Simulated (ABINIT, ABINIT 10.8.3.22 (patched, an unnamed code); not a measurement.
# A GW chain in ABINIT: Ca2H6Os (Fm-3m)

Wanted: ground state, empty states, screening and self-energy for Ca2H6Os (Fm-3m).

Method: PBEsol and many-body steps on it, plane waves, in ABINIT 10.8.3.22 (patched build).

Most raw output is cut from this account.

### Step 1. Set-up

Symmetry: Fm-3m, No. 225, cubic system. The conventional cell has a = 7.230 Å, b = 7.230 Å, c = 7.230 Å, α = 90.00°, β = 90.00°, γ = 90.00°. Nearest to Ca lie 12 H at 2.56 Å. Nearest to H lie 1 Os at 1.71 Å and 4 H at 2.42 Å and 4 Ca at 2.56 Å. Nearest to Os lie 6 H at 1.71 Å. Farther neighbours are not listed.

The cell and positions are those that the Materials Project relaxed with its own functionals (PBE, PBE+U or r2SCAN), kept fixed. Spin-orbit coupling is left out unless a step names it.

### Step 2. Ground state

This step: ABINIT 10.8.3.22 (patched build); DFT, PBEsol, plane waves, norm-conserving pseudopotentials.

The ground-state density comes first.

File run.abi:

```
acell 3*1.0 Angstrom
rprim 
  -0.000000000000 3.614821300000 3.614821300000
  3.614821300000 -0.000000000000 3.614821300000
  3.614821300000 3.614821300000 -0.000000000000
ntypat 3
znucl 20 1 76
natom 9
typat 1 1 2 2 2 2 2 2 3
xred 
  0.250000000000 0.250000000000 0.250000000000
  0.750000000000 0.750000000000 0.750000000000
  0.762819760000 0.237180240000 0.237180240000
  0.237180240000 0.762819760000 0.762819760000
  0.237180240000 0.762819760000 0.237180240000
  0.762819760000 0.237180240000 0.762819760000
  0.237180240000 0.237180240000 0.762819760000
  0.762819760000 0.762819760000 0.237180240000
  0.000000000000 0.000000000000 0.000000000000
pp_dirpath "pseudos"
pseudos "Ca.upf, H.upf, Os.upf"
ecut 33
ngkpt 6 6 6
nshiftk 1
shiftk 0 0 0
kptopt 1
chksymbreak 0
nband 29
occopt 1
tolvrs 1e-10
nstep 60
prtwf 0
optforces 0
optstress 0
indata_prefix "in"
outdata_prefix "out"
tmpdata_prefix "tmp"
```

Command:

```bash
$ abinit run.abi > log
```

Run time: 2.4 min. Hardware: 1 MPI rank of Arm Neoverse V1, shared host; peak memory 0.12 GiB.

This step gave:

```
total energy               : -4955.4227 eV
gap                        : 2.598 eV
k of the valence top       : -0.3333, 0.5, 0.1667
k of the conduction bottom : 0.5, 0.5, 0
least direct gap           : 2.604 eV
```

The gap is indirect, with the least direct gap 0.007 eV higher.

### Step 3. Bands along the symmetry lines

Levels along a band path, at the cheap level, show where the edges lie and whether the meshes to come will hold them.

run.abi, as its differences from that of step 2:

```diff
@@ -22,14 +22,40 @@
 ecut 33
-ngkpt 6 6 6
-nshiftk 1
-shiftk 0 0 0
-kptopt 1
-chksymbreak 0
-nband 29
-occopt 1
-tolvrs 1e-10
-nstep 60
+iscf -2
+irdden 1
+kptopt 0
+nkpt 26
+kpt 
+  0.00000000 0.00000000 0.00000000
+  0.12500000 0.00000000 0.12500000
+  0.25000000 0.00000000 0.25000000
+  0.37500000 0.00000000 0.37500000
+  0.50000000 0.00000000 0.50000000
+  0.53125000 0.06250000 0.53125000
+  0.56250000 0.12500000 0.56250000
+  0.59375000 0.18750000 0.59375000
+  0.62500000 0.25000000 0.62500000
+  0.37500000 0.37500000 0.75000000
+  0.28125000 0.28125000 0.56250000
+  0.18750000 0.18750000 0.37500000
+  0.09375000 0.09375000 0.18750000
+  0.00000000 0.00000000 0.00000000
+  0.12500000 0.12500000 0.12500000
+  0.25000000 0.25000000 0.25000000
+  0.37500000 0.37500000 0.37500000
+  0.50000000 0.50000000 0.50000000
+  0.50000000 0.43750000 0.56250000
+  0.50000000 0.37500000 0.62500000
+  0.50000000 0.31250000 0.68750000
+  0.50000000 0.25000000 0.75000000
+  0.50000000 0.18750000 0.68750000
+  0.50000000 0.12500000 0.62500000
+  0.50000000 0.06250000 0.56250000
+  0.50000000 0.00000000 0.50000000
+istwfk *1
+nband 28
+nbdbuf 2
+tolwfr 1e-08
+nstep 40
 prtwf 0
-optforces 0
-optstress 0
+prtvol 0
 indata_prefix "in"
```

Command:

```bash
$ abinit run.abi > log
```

Run time: 2.4 min. Hardware: 1 MPI rank; peak memory 0.13 GiB.

Numbers from this step:

```yaml
gap: 2.596 eV
k_of_the_valence_top: 0.5, 0.25, 0.75
k_of_the_conduction_bottom: 0.5, 0, 0.5
least_direct_gap: 2.604 eV
```

The gap is 2.596 eV, −0.002 eV from the run before at this level.

Electronic bands along the path, in eV, zero at the top of the highest filled band:

```csv
point,band 18,band 19,band 20,band 21,band 22,band 23,band 24,band 25
Γ,-2.09,-0.18,-0.18,-0.18,4.36,4.36,4.79,6.58
halfway,-1.95,-0.48,-0.10,-0.10,3.64,3.98,5.39,5.40
X,-1.80,-0.82,-0.01,-0.01,2.60,3.55,4.72,4.74
halfway,-1.71,-0.67,-0.03,-0.01,2.71,3.63,4.46,4.67
U,-1.51,-0.44,-0.07,-0.03,2.94,3.89,4.33,4.50
jump to K,-1.51,-0.44,-0.07,-0.03,2.94,3.89,4.33,4.50
halfway,-1.50,-0.29,-0.17,-0.14,3.92,4.23,4.77,5.36
Γ,-2.09,-0.18,-0.18,-0.18,4.36,4.36,4.79,6.58
halfway,-1.72,-0.30,-0.16,-0.16,4.25,4.25,5.12,5.69
L,-1.34,-0.38,-0.14,-0.14,4.04,4.31,4.31,4.75
halfway,-1.42,-0.23,-0.19,-0.08,3.32,4.24,4.37,4.46
W,-1.71,-0.22,-0.22,0.00,3.08,4.07,4.07,4.40
halfway,-1.75,-0.55,-0.05,0.00,2.81,3.71,4.36,4.60
X,-1.80,-0.82,-0.01,-0.01,2.60,3.55,4.72,4.74
```

### Step 4. Empty states on the mesh, 2×2×2 mesh, 73 bands

The sums over transitions need many empty states on a uniform mesh; this step solves for them.

File run.abi:

```
acell 3*1.0 Angstrom
rprim 
  -0.000000000000 3.614821300000 3.614821300000
  3.614821300000 -0.000000000000 3.614821300000
  3.614821300000 3.614821300000 -0.000000000000
ntypat 3
znucl 20 1 76
natom 9
typat 1 1 2 2 2 2 2 2 3
xred 
  0.250000000000 0.250000000000 0.250000000000
  0.750000000000 0.750000000000 0.750000000000
  0.762819760000 0.237180240000 0.237180240000
  0.237180240000 0.762819760000 0.762819760000
  0.237180240000 0.762819760000 0.237180240000
  0.762819760000 0.237180240000 0.762819760000
  0.237180240000 0.237180240000 0.762819760000
  0.762819760000 0.762819760000 0.237180240000
  0.000000000000 0.000000000000 0.000000000000
pp_dirpath "pseudos"
pseudos "Ca.upf, H.upf, Os.upf"
ecut 33
ngkpt 2 2 2
nshiftk 1
shiftk 0 0 0
kptopt 1
chksymbreak 0
iscf -2
irdden 1
istwfk *1
nband 73
nbdbuf 6
tolwfr 1e-09
nstep 60
prtvol 0
indata_prefix "in"
outdata_prefix "out"
tmpdata_prefix "tmp"
```

Command:

```bash
$ abinit run.abi > log
```

Run time: 35 s. Hardware: 1 MPI rank; peak memory 0.09 GiB.

Numbers from this step:

```yaml
gap: 2.604 eV
k_of_the_valence_top: 0.5, 0.5, 0
k_of_the_conduction_bottom: 0.5, 0.5, 0
least_direct_gap: 2.604 eV
k_points_computed: 3
lowest_point_of_the_top_converged_band_above_the_valence_top: 26.34 eV
```

On this mesh the gap is 2.604 eV.

### Step 5. Screening, 2×2×2 mesh, 67 bands, screening to 98 eV

The RPA dielectric matrix is built and inverted for each q.

This step: RPA screening on PBEsol, plane waves, norm-conserving pseudopotentials.

run.abi, as its differences from that of step 4:

```diff
@@ -27,10 +27,11 @@
 chksymbreak 0
-iscf -2
-irdden 1
 istwfk *1
-nband 73
-nbdbuf 6
-tolwfr 1e-09
-nstep 60
-prtvol 0
+occopt 1
+irdwfk 1
+optdriver 3
+nband 67
+ecuteps 3.6
+inclvkb 2
+awtr 1
+symchi 1
 indata_prefix "in"
```

Command:

```bash
$ abinit run.abi > log
```

The job ended after 24 s (1 MPI rank; peak memory 0.36 GiB).

This step gave:

```
ε∞ with local fields, on this mesh, along the program's q direction : 4.728
the same without local fields                                       : 5.708
plasma frequency                                                    : 24.76 eV
plane waves in the screening matrix                                 : 181
```

Local fields lower ε∞ by 17 %. On a Γ-centred mesh this coarse the value itself is usually too large, while a short band sum pulls it down.

### Step 6. Self-energy, 2×2×2 mesh, 67 bands, screening to 98 eV

The self-energy is evaluated for the states that the input lists, and the levels follow from it, in one-shot runs by the linearised quasiparticle equation.

This step: G0W0 on PBEsol, plane waves, norm-conserving pseudopotentials.

run.abi, as its differences from that of step 5:

```diff
@@ -30,8 +30,17 @@
 irdwfk 1
-optdriver 3
+optdriver 4
 nband 67
+gwcalctyp 0
+ecutsigx 33
+symsigma 1
+nkptgw 2
+kptgw 
+  0.5000000000 0.5000000000 0.0000000000
+  0.0000000000 0.0000000000 0.0000000000
+bdgw 
+  20 23
+  19 23
 ecuteps 3.6
-inclvkb 2
-awtr 1
-symchi 1
+irdscr 1
+ppmodel 1
 indata_prefix "in"
```

Command:

```bash
$ abinit run.abi > log
```

Elapsed: 8.6 s, on 1 MPI rank; peak memory 0.28 GiB.

Numbers from this step:

* G0W0 gap on the points computed: 3.828 eV
* starting gap on the mesh: 2.604 eV
* k of the valence top: 0.5, 0.5, 0
* k of the conduction bottom: 0.5, 0.5, 0
* Z at the valence top: 0.799
* Z at the conduction bottom: 0.831
* least direct G0W0 gap on the computed points: 3.828 eV

The gap on the mesh goes from 2.60 eV to 3.83 eV, a correction of +1.22 eV.

Limits: finite bands, cutoff and mesh; no spin polarisation; d states lean on the start; no spin-orbit coupling; coarse k mesh. v1 is the top filled band, c1 the lowest empty one. The levels before and after the correction (eV, zero at the valence-band top of each column):

```csv
,conduction bottom,valence top
Kohn-Sham,2.60,0.00
G0W0,3.83,0.00
```

|  | level | energy (eV) |
| --- | --- | --- |
| Kohn-Sham | (0.5 0.5 0) v2-v1 | 0.000 |
| Kohn-Sham | (0.5 0.5 0) c1 | 2.604 |
| Kohn-Sham | (0.5 0.5 0) c2 | 3.554 |
| G0W0 | (0.5 0.5 0) v2-v1 | 0.000 |
| G0W0 | (0.5 0.5 0) c1 | 3.828 |
| G0W0 | (0.5 0.5 0) c2 | 5.100 |

### Step 7. Where the time went

Times are wall times on 1 MPI rank of Arm Neoverse V1, shared host, good to a factor of about two.

| step | time | share | memory (GiB) |
| --- | --- | --- | --- |
| ground state | 2.4 min | 40 % | 0.12 |
| bands along the symmetry lines | 2.4 min | 40 % | 0.13 |
| empty states on the mesh | 35 s | 10 % | 0.09 |
| screening | 24 s | 7 % | 0.36 |
| self-energy | 8.6 s | 2 % | 0.28 |

### Step 8. Outcome

- PBEsol gap: 2.60 eV, indirect (only 9 meV under the direct gap)
- G0W0 gap on the mesh: 3.83 eV
- GW settings: 2×2×2 mesh, 67 bands, screening to 98 eV, Godby-Needs plasmon pole
- known limits: not at the basis limit; no spin polarisation; d states lean on the start; no spin-orbit coupling; coarse k mesh

What this shows: G0W0 moves the gap on the mesh from 2.60 eV to 3.83 eV (+1.22 eV), with Z of 0.80 and 0.83 at the edges. Local fields lower the RPA ε∞ on this mesh from 5.71 to 4.73; a Γ-centred mesh this coarse tends to raise both, most where the direct gap is narrow, while a short band sum lowers them. Only 2 of the mesh's irreducible points were corrected, so a valley elsewhere could overtake. Bands and cutoff are finite, so the gap is not at the basis limit. The miss can reach some tenths of an eV and take either sign; the mesh is an error of its own. In the G0W0 run levels were corrected at 2 k points alone, so a gap called «on the mesh» is the least over those, and an edge elsewhere would be missed. The 2×2×2 mesh is coarse for this cell, which bears on the long-range parts of exchange and screening. The runs have no spin polarisation. For a closed low-spin shell that is the natural state; where a d or f shell is open it is a constraint, and the gap is then not the crystal's own. With d states at the gap, one-shot GW leans hard on its start. The many-body steps are scalar-relativistic: spin-orbit coupling is not in them.

[Paths, hosts, dates, memory and timing lines, banners, echoed tables and standing remarks are left out of the program output.]

[Logs are printed without paths, hosts, clocks, repeated set-up lines and the standing remarks that a program may print on its own settings, such as how far it seeks lower states.]

[Runs of the session that timed out or met a known fault of the program may be left out.]

[Hosts, paths, dates, database ids (printed as entryN), source tags and the programs' standing remarks are cut or masked in the printed files.]

[G0W0 gaps are taken among the corrected bands and points alone; a level outside them can change the order at an edge.]

[Where the unnamed code stands beside ABINIT at settings called matched, ABINIT's density can come from a denser mesh and the files from another edition; pairs whose starting gaps differed by over 0.03 eV were left out, so agreement reads better than it is.]
